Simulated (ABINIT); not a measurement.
# SiC (F-43m): changed settings of a GW run in ABINIT

Aim: change inputs of a GW run on SiC (F-43m) and see what moves.

Main program and level: ABINIT 10.8.3; PBE and many-body steps on it, plane waves.

## 1. The structure

It takes space group F-43m (No. 216, cubic). The conventional cell has a = 4.358 Å, b = 4.358 Å, c = 4.358 Å, α = 90.00°, β = 90.00°, γ = 90.00°. Nearest to Si lie 4 C at 1.89 Å. Nearest to C lie 4 Si at 1.89 Å. Farther neighbours are not listed.

The cell and positions come from the Crystallography Open Database and are kept as given unless a step says otherwise.

## 2. Screening, 8×8×8 mesh, 178 bands, screening to 304.8 eV

This step: ABINIT 10.8.3; RPA screening on PBE, plane waves, norm-conserving pseudopotentials.

The RPA dielectric matrix is built and inverted for each q.

Input file run.abi:

```
acell 3*1.0 Angstrom
rprim 
  -0.000000000000 2.179000000000 2.179000000000
  2.179000000000 -0.000000000000 2.179000000000
  2.179000000000 2.179000000000 -0.000000000000
ntypat 2
znucl 14 6
natom 2
typat 1 2
xred 
  0.000000000000 0.000000000000 0.000000000000
  0.250000000000 0.250000000000 0.250000000000
pp_dirpath "pseudos"
pseudos "Si.upf, C.upf"
ecut 37
ngkpt 8 8 8
nshiftk 1
shiftk 0 0 0
kptopt 1
chksymbreak 0
istwfk *1
occopt 1
irdwfk 1
optdriver 3
nband 178
ecuteps 11.2
inclvkb 2
awtr 1
symchi 1
indata_prefix "in"
outdata_prefix "out"
tmpdata_prefix "tmp"
```

Command:

```sh
OMP_NUM_THREADS=1 mpirun -n 8 abinit run.abi > log
```

What it wrote:

```text
.Version 10.8.3 of ABINIT. v10.8.2 released Aug 2026.

 Symmetries : space group F-4 3 m (#216); Bravais cF (face-center cubic)
[... echo of the input left out ...]
== DATASET  1 ==================================================================
-   mpi_nproc: 8, omp_nthreads: 1 (-1 if OMP is not activated)

--- !DatasetInfo
iteration_state: {dtset: 1, }
dimensions: {natom: 2, nkpt: 29, mband: 178, nsppol: 1, nspinor: 1, nspden: 1, mpw: 1524, }
cutoff_energies: {ecut:  37.0, pawecutdg:  -1.0, }
electrons: {nelect:   8.00000000E+00, charge:   0.00000000E+00, occopt:   1.00000000E+00, tsmear:   1.00000000E-02, }

 SCREENING: Calculation of the susceptibility and dielectric matrices

 Based on a program developped by R.W. Godby, V. Olevano, G. Onida, and L. Reining.
 Incorporated in ABINIT by V. Olevano, G.-M. Rignanese, and M. Torrent.
.Using double precision arithmetic ; gwpc =  8

[... cell and pseudopotentials left out ...]
--------------------------------------------------------------------------------

 ==== K-mesh for the wavefunctions ====
 Number of points in the irreducible wedge :    29
[... list of points left out ...]
 Together with 24 symmetry operations and time-reversal symmetry
 yields   512 points in the full Brillouin Zone.

 ==== Q-mesh for the screening function ====
 Number of points in the irreducible wedge :    29
[... list of points left out ...]
 Together with 24 symmetry operations and time-reversal symmetry
 yields   512 points in the full Brillouin Zone.

 setmesh: FFT mesh size selected  =    25x   25x   25
          total number of points  =        15625

 vcoul_init : cutoff-mode = AUXILIARY_FUNCTION
 q-points for optical limit:   1
     1)      0.000010    0.000020    0.000030

- screening: taking advantage of time-reversal symmetry
- Maximum band index for partially occupied states nbvw = 4
- Remaining bands to be divided among processors   nbcw = 174
- Number of bands treated by each node ~21

 Number of electrons calculated from density =    8.0000; Expected =    8.0000
 average of density, n =  0.057292
 r_s =    1.6092
 omega_plasma =   23.0888 [eV]

 calculating chi0 at frequencies [eV] :
  1    0.000000E+00    0.000000E+00
  2    0.000000E+00    2.308880E+01

--------------------------------------------------------------------------------
  q-point number  1        q = ( 0.000000, 0.000000, 0.000000) [r.l.u.]
--------------------------------------------------------------------------------
[... chi0 elements left out ...]
 For q-point:  0.000010 0.000020 0.000030
  dielectric constant =   6.6708
  dielectric constant without local fields =   7.3105

  Average fulfillment of the sum rule on Im[epsilon] for q-point    1 :     95.73  [%]
[... wings left out ...]
  q-point number  2        q = ( 0.125000, 0.000000, 0.000000) [r.l.u.]
--------------------------------------------------------------------------------
[... chi0 elements left out ...]
  Average fulfillment of the sum rule on Im[epsilon] for q-point    2 :     97.69  [%]

 [... 27 further q-points ...]
```

The job ended after 3.4 min (8 MPI ranks of Arm Neoverse V1, shared host; peak memory 2.8 GiB; 27 min of CPU time).

Numbers from this step:

| Property | Result |
| --- | --- |
| ε∞ with local fields, on this mesh, along the program's q direction | 6.671 |
| the same without local fields | 7.311 |
| plasma frequency | 23.09 eV |
| plane waves in the screening matrix | 259 |

Local fields lower ε∞ by 9 %.

## 3. Base

The self-energy is evaluated for the states that the input lists, and the levels follow from it, in one-shot runs by the linearised quasiparticle equation.

This step: G0W0 on PBE, plane waves, norm-conserving pseudopotentials.

Edit run.abi of step 2 so:

```diff
@@ -23,8 +23,17 @@
 irdwfk 1
-optdriver 3
+optdriver 4
 nband 178
+gwcalctyp 0
+ecutsigx 37
+symsigma 1
+nkptgw 2
+kptgw 
+  0.0000000000 0.0000000000 0.0000000000
+  0.5000000000 0.5000000000 0.0000000000
+bdgw 
+  2 8
+  3 6
 ecuteps 11.2
-inclvkb 2
-awtr 1
-symchi 1
+irdscr 1
+ppmodel 1
 indata_prefix "in"
```

What it wrote:

```text
.Version 10.8.3 of ABINIT. v10.8.2 released Aug 2026.

 Symmetries : space group F-4 3 m (#216); Bravais cF (face-center cubic)
[... echo of the input left out ...]
== DATASET  1 ==================================================================
-   mpi_nproc: 8, omp_nthreads: 1 (-1 if OMP is not activated)

--- !DatasetInfo
iteration_state: {dtset: 1, }
dimensions: {natom: 2, nkpt: 29, mband: 178, nsppol: 1, nspinor: 1, nspden: 1, mpw: 1524, }
cutoff_energies: {ecut:  37.0, pawecutdg:  -1.0, }
electrons: {nelect:   8.00000000E+00, charge:   0.00000000E+00, occopt:   1.00000000E+00, tsmear:   1.00000000E-02, }

 SIGMA: Calculation of the GW corrections

 Based on a program developped by R.W. Godby, V. Olevano, G. Onida, and L. Reining.
 Incorporated in ABINIT by V. Olevano, G.-M. Rignanese, and M. Torrent.
.Using double precision arithmetic ; gwpc =  8

[... cell and pseudopotentials left out ...]
--------------------------------------------------------------------------------

 ==== K-mesh for the wavefunctions ====
 Number of points in the irreducible wedge :    29
[... list of points left out ...]
 Together with 24 symmetry operations and time-reversal symmetry
 yields   512 points in the full Brillouin Zone.

 ==== Q-mesh for screening function ====
 Number of points in the irreducible wedge :    29
[... list of points left out ...]
 Together with 24 symmetry operations and time-reversal symmetry
 yields   512 points in the full Brillouin Zone.

 vcoul_init : cutoff-mode = AUXILIARY_FUNCTION
 q-points for optical limit:   1
     1)      0.000010    0.000020    0.000030
 setmesh: FFT mesh size selected  =    32x   32x   32
          total number of points  =        32768

 Number of electrons calculated from density =    8.0000; Expected =    8.0000
 average of density, n =  0.057292
 r_s =    1.6092
 omega_plasma =   23.0888 [eV]

 === KS Band Gaps ===
  >>>> For spin  1
   Minimum direct gap =   4.5530 [eV], located at k-point      :   0.5000  0.5000  0.0000
   Fundamental gap    =   1.3613 [eV], Top of valence bands at :   0.0000  0.0000  0.0000
                                       Bottom of conduction at :   0.5000  0.5000  0.0000
 SIGMA fundamental parameters:
 PLASMON POLE MODEL  1
 number of plane-waves for SigmaX                 1459
 number of plane-waves for SigmaC and W            259
 number of plane-waves for wavefunctions          1459
 number of bands                                   178
 number of independent spin polarizations            1
 number of spinorial components                      1
 number of k-points in IBZ                          29
 number of q-points in IBZ                          29
 number of symmetry operations                      24
 number of k-points in BZ                          512
 number of q-points in BZ                          512
 number of frequencies for dSigma/dE                 9
 frequency step for dSigma/dE [eV]                0.25
 number of omega for Sigma on real axis              0
 max omega for Sigma on real axis  [eV]           0.00
 zcut for avoiding poles [eV]                     0.10

 EPSILON^-1 parameters (SCR file):
 dimension of the eps^-1 matrix on file            259
 dimension of the eps^-1 matrix used               259
 number of plane-waves for wavefunctions          1459
 number of bands                                   178
 number of q-points in IBZ                          29
 number of frequencies                               2
 number of real frequencies                          1
 number of imag frequencies                          1

 matrix elements of self-energy operator (all in [eV])

 Perturbative Calculation

--- !SelfEnergy_ee
iteration_state: {dtset: 1, }
kpoint     : [   0.000,    0.000,    0.000, ]
spin       : 1
KS_gap     :    6.223
QP_gap     :    7.141
Delta_QP_KS:    0.917
data: !SigmaeeData |
     Band     E0 <VxcDFT>   SigX SigC(E0)      Z dSigC/dE  Sig(E)    E-E0       E
        2   6.835 -14.927 -17.547   1.756   0.792  -0.263 -15.611  -0.684   6.151
        3   6.835 -14.927 -17.547   1.756   0.792  -0.263 -15.611  -0.684   6.151
        4   6.835 -14.927 -17.547   1.756   0.792  -0.263 -15.611  -0.684   6.151
        5  13.058 -13.214  -7.586  -5.333   0.789  -0.267 -12.981   0.233  13.292
        6  14.146 -11.329  -5.851  -5.160   0.806  -0.241 -11.073   0.256  14.402
        7  14.146 -11.329  -5.851  -5.160   0.806  -0.241 -11.073   0.256  14.402
        8  14.146 -11.329  -5.851  -5.160   0.806  -0.241 -11.073   0.256  14.402

--- !SelfEnergy_ee
iteration_state: {dtset: 1, }
kpoint     : [   0.500,    0.500,    0.000, ]
spin       : 1
KS_gap     :    4.553
QP_gap     :    5.616
Delta_QP_KS:    1.063
data: !SigmaeeData |
     Band     E0 <VxcDFT>   SigX SigC(E0)      Z dSigC/dE  Sig(E)    E-E0       E
        3   3.643 -13.566 -17.410   2.608   0.782  -0.279 -14.532  -0.966   2.678
        4   3.643 -13.566 -17.410   2.608   0.782  -0.279 -14.532  -0.966   2.678
        5   8.196 -10.510  -6.435  -3.956   0.820  -0.219 -10.412   0.097   8.294
        6  11.168 -10.772  -5.999  -4.450   0.822  -0.216 -10.507   0.266  11.434

== END DATASET(S) ==============================================================
================================================================================

 -outvars: echo values of variables after computation  --------
           etotal      0.0000000000E+00
            nband         178
             nkpt          29
          spgroup         216
 [... the other variables as echoed above ...]

 Calculation completed.
```

The job ended after 35 s (8 MPI ranks; peak memory 3 GiB; 4.6 min of CPU time).

This step gave:

| Item | Value |
| --- | --- |
| G0W0 gap on the points computed | 2.143 eV |
| starting gap on the mesh | 1.361 eV |
| k of the valence top | 0, 0, 0 |
| k of the conduction bottom | 0.5, 0.5, 0 |
| Z at the valence top | 0.792 |
| Z at the conduction bottom | 0.82 |
| least direct G0W0 gap on the computed points | 5.616 eV |

The gap on the mesh goes from 1.36 eV to 2.14 eV, a correction of +0.78 eV.

## 4. Coulomb singularity

Edit run.abi of step 3 so:

```diff
@@ -38,2 +38,3 @@
 ppmodel 1
+gw_icutcoul 0
 indata_prefix "in"
```

What it wrote:

```text
.Version 10.8.3 of ABINIT. v10.8.2 released Aug 2026.

 Symmetries : space group F-4 3 m (#216); Bravais cF (face-center cubic)
[... echo of the input left out ...]
== DATASET  1 ==================================================================
-   mpi_nproc: 8, omp_nthreads: 1 (-1 if OMP is not activated)

--- !DatasetInfo
iteration_state: {dtset: 1, }
dimensions: {natom: 2, nkpt: 29, mband: 178, nsppol: 1, nspinor: 1, nspden: 1, mpw: 1524, }
cutoff_energies: {ecut:  37.0, pawecutdg:  -1.0, }
electrons: {nelect:   8.00000000E+00, charge:   0.00000000E+00, occopt:   1.00000000E+00, tsmear:   1.00000000E-02, }

 SIGMA: Calculation of the GW corrections

 Based on a program developped by R.W. Godby, V. Olevano, G. Onida, and L. Reining.
 Incorporated in ABINIT by V. Olevano, G.-M. Rignanese, and M. Torrent.
.Using double precision arithmetic ; gwpc =  8

[... cell and pseudopotentials left out ...]
--------------------------------------------------------------------------------

 ==== K-mesh for the wavefunctions ====
 Number of points in the irreducible wedge :    29
[... list of points left out ...]
 Together with 24 symmetry operations and time-reversal symmetry
 yields   512 points in the full Brillouin Zone.

 ==== Q-mesh for screening function ====
 Number of points in the irreducible wedge :    29
[... list of points left out ...]
 Together with 24 symmetry operations and time-reversal symmetry
 yields   512 points in the full Brillouin Zone.

 === Spherical cutoff ===

  Cutoff radius .........    25.7470 [Bohr]
  Volume of the sphere ..   71493.78 [Bohr^3]
 q-points for optical limit:   1
     1)      0.000010    0.000020    0.000030
 setmesh: FFT mesh size selected  =    32x   32x   32
          total number of points  =        32768

[...]
number of omega for Sigma on real axis              0
 max omega for Sigma on real axis  [eV]           0.00
 zcut for avoiding poles [eV]                     0.10

 EPSILON^-1 parameters (SCR file):
 dimension of the eps^-1 matrix on file            259
 dimension of the eps^-1 matrix used               259
 number of plane-waves for wavefunctions          1459
 number of bands                                   178
 number of q-points in IBZ                          29
 number of frequencies                               2
 number of real frequencies                          1
 number of imag frequencies                          1

 matrix elements of self-energy operator (all in [eV])

 Perturbative Calculation

--- !SelfEnergy_ee
iteration_state: {dtset: 1, }
kpoint     : [   0.000,    0.000,    0.000, ]
spin       : 1
KS_gap     :    6.223
QP_gap     :    7.097
Delta_QP_KS:    0.874
data: !SigmaeeData |
     Band     E0 <VxcDFT>   SigX SigC(E0)      Z dSigC/dE  Sig(E)    E-E0       E
        2   6.835 -14.927 -17.548   1.840   0.796  -0.256 -15.549  -0.622   6.213
        3   6.835 -14.927 -17.548   1.840   0.796  -0.256 -15.549  -0.622   6.213
        4   6.835 -14.927 -17.548   1.840   0.796  -0.256 -15.549  -0.622   6.213
[...]
--- !SelfEnergy_ee
iteration_state: {dtset: 1, }
kpoint     : [   0.500,    0.500,    0.000, ]
spin       : 1
KS_gap     :    4.553
QP_gap     :    5.528
Delta_QP_KS:    0.975
data: !SigmaeeData |
     Band     E0 <VxcDFT>   SigX SigC(E0)      Z dSigC/dE  Sig(E)    E-E0       E
[...]
5   8.196 -10.510  -6.453  -4.017   0.821  -0.219 -10.477   0.033   8.229
        6  11.168 -10.772  -6.008  -4.493   0.822  -0.216 -10.549   0.224  11.392

== END DATASET(S) ==============================================================
================================================================================

 -outvars: echo values of variables after computation  --------
           etotal      0.0000000000E+00
            nband         178
             nkpt          29
          spgroup         216
 [... the other variables as echoed above ...]

 Calculation completed.
```

It took 35 s on 8 MPI ranks; peak memory 3 GiB; 4.6 min of CPU time.

This step gave:

- G0W0 gap on the points computed: 2.016 eV
- starting gap on the mesh: 1.361 eV
- k of the valence top: 0, 0, 0
- k of the conduction bottom: 0.5, 0.5, 0
- Z at the valence top: 0.796
- Z at the conduction bottom: 0.821
- least direct G0W0 gap on the computed points: 5.528 eV

Against G0W0 in ABINIT (8×8×8 mesh, 178 bands, screening to 304.8 eV, Godby-Needs plasmon pole), the gap moves by −0.127 eV.

## 5. Side by side

Times are wall times on 8 MPI ranks of Arm Neoverse V1, shared host, good to a factor of about two. A run's time includes the screening step that it read.

| run | mesh | bands | screening cutoff (eV) | DFT gap (eV) | gap on the mesh (eV) | direct (eV) | ε∞ used | time |
| --- | --- | --- | --- | --- | --- | --- | --- | --- |
| base | 8×8×8 | 178 | 304.8 | 1.361 | 2.143 | 5.616 | 6.67 | 4 min |
| Coulomb singularity | 8×8×8 | 178 | 304.8 | 1.361 | 2.016 | 5.528 | 6.67 | 4 min |

## 6. Results

| Quantity | Value |
| --- | --- |
| base | 2.143 eV |
| Coulomb singularity | 2.016 eV |
| known limits | not at the basis limit |

Coulomb singularity: −0.127 eV against base (keys changed: gw_icutcoul). Bands and cutoff are finite, so the gap is not at the basis limit. The miss can reach some tenths of an eV and take either sign; the mesh is an error of its own. In the G0W0 runs levels were corrected at 2 k points alone, so a gap called «on the mesh» is the least over those, and an edge elsewhere would be missed.

[Paths, hosts, dates, memory and timing lines, banners, echoed tables and standing remarks are left out of the program output.]

[Logs are printed without paths, hosts, clocks, repeated set-up lines and the standing remarks that a program may print on its own settings, such as how far it seeks lower states.]

[Runs of the session that timed out or met a known fault of the program may be left out.]

[Hosts, paths, dates, database ids (printed as entryN), source tags and the programs' standing remarks are cut or masked in the printed files.]

[G0W0 gaps are taken among the corrected bands and points alone; a level outside them can change the order at an edge.]

[Where the unnamed code stands beside ABINIT at settings called matched, ABINIT's density can come from a denser mesh and the files from another edition; pairs whose starting gaps differed by over 0.03 eV were left out, so agreement reads better than it is.]
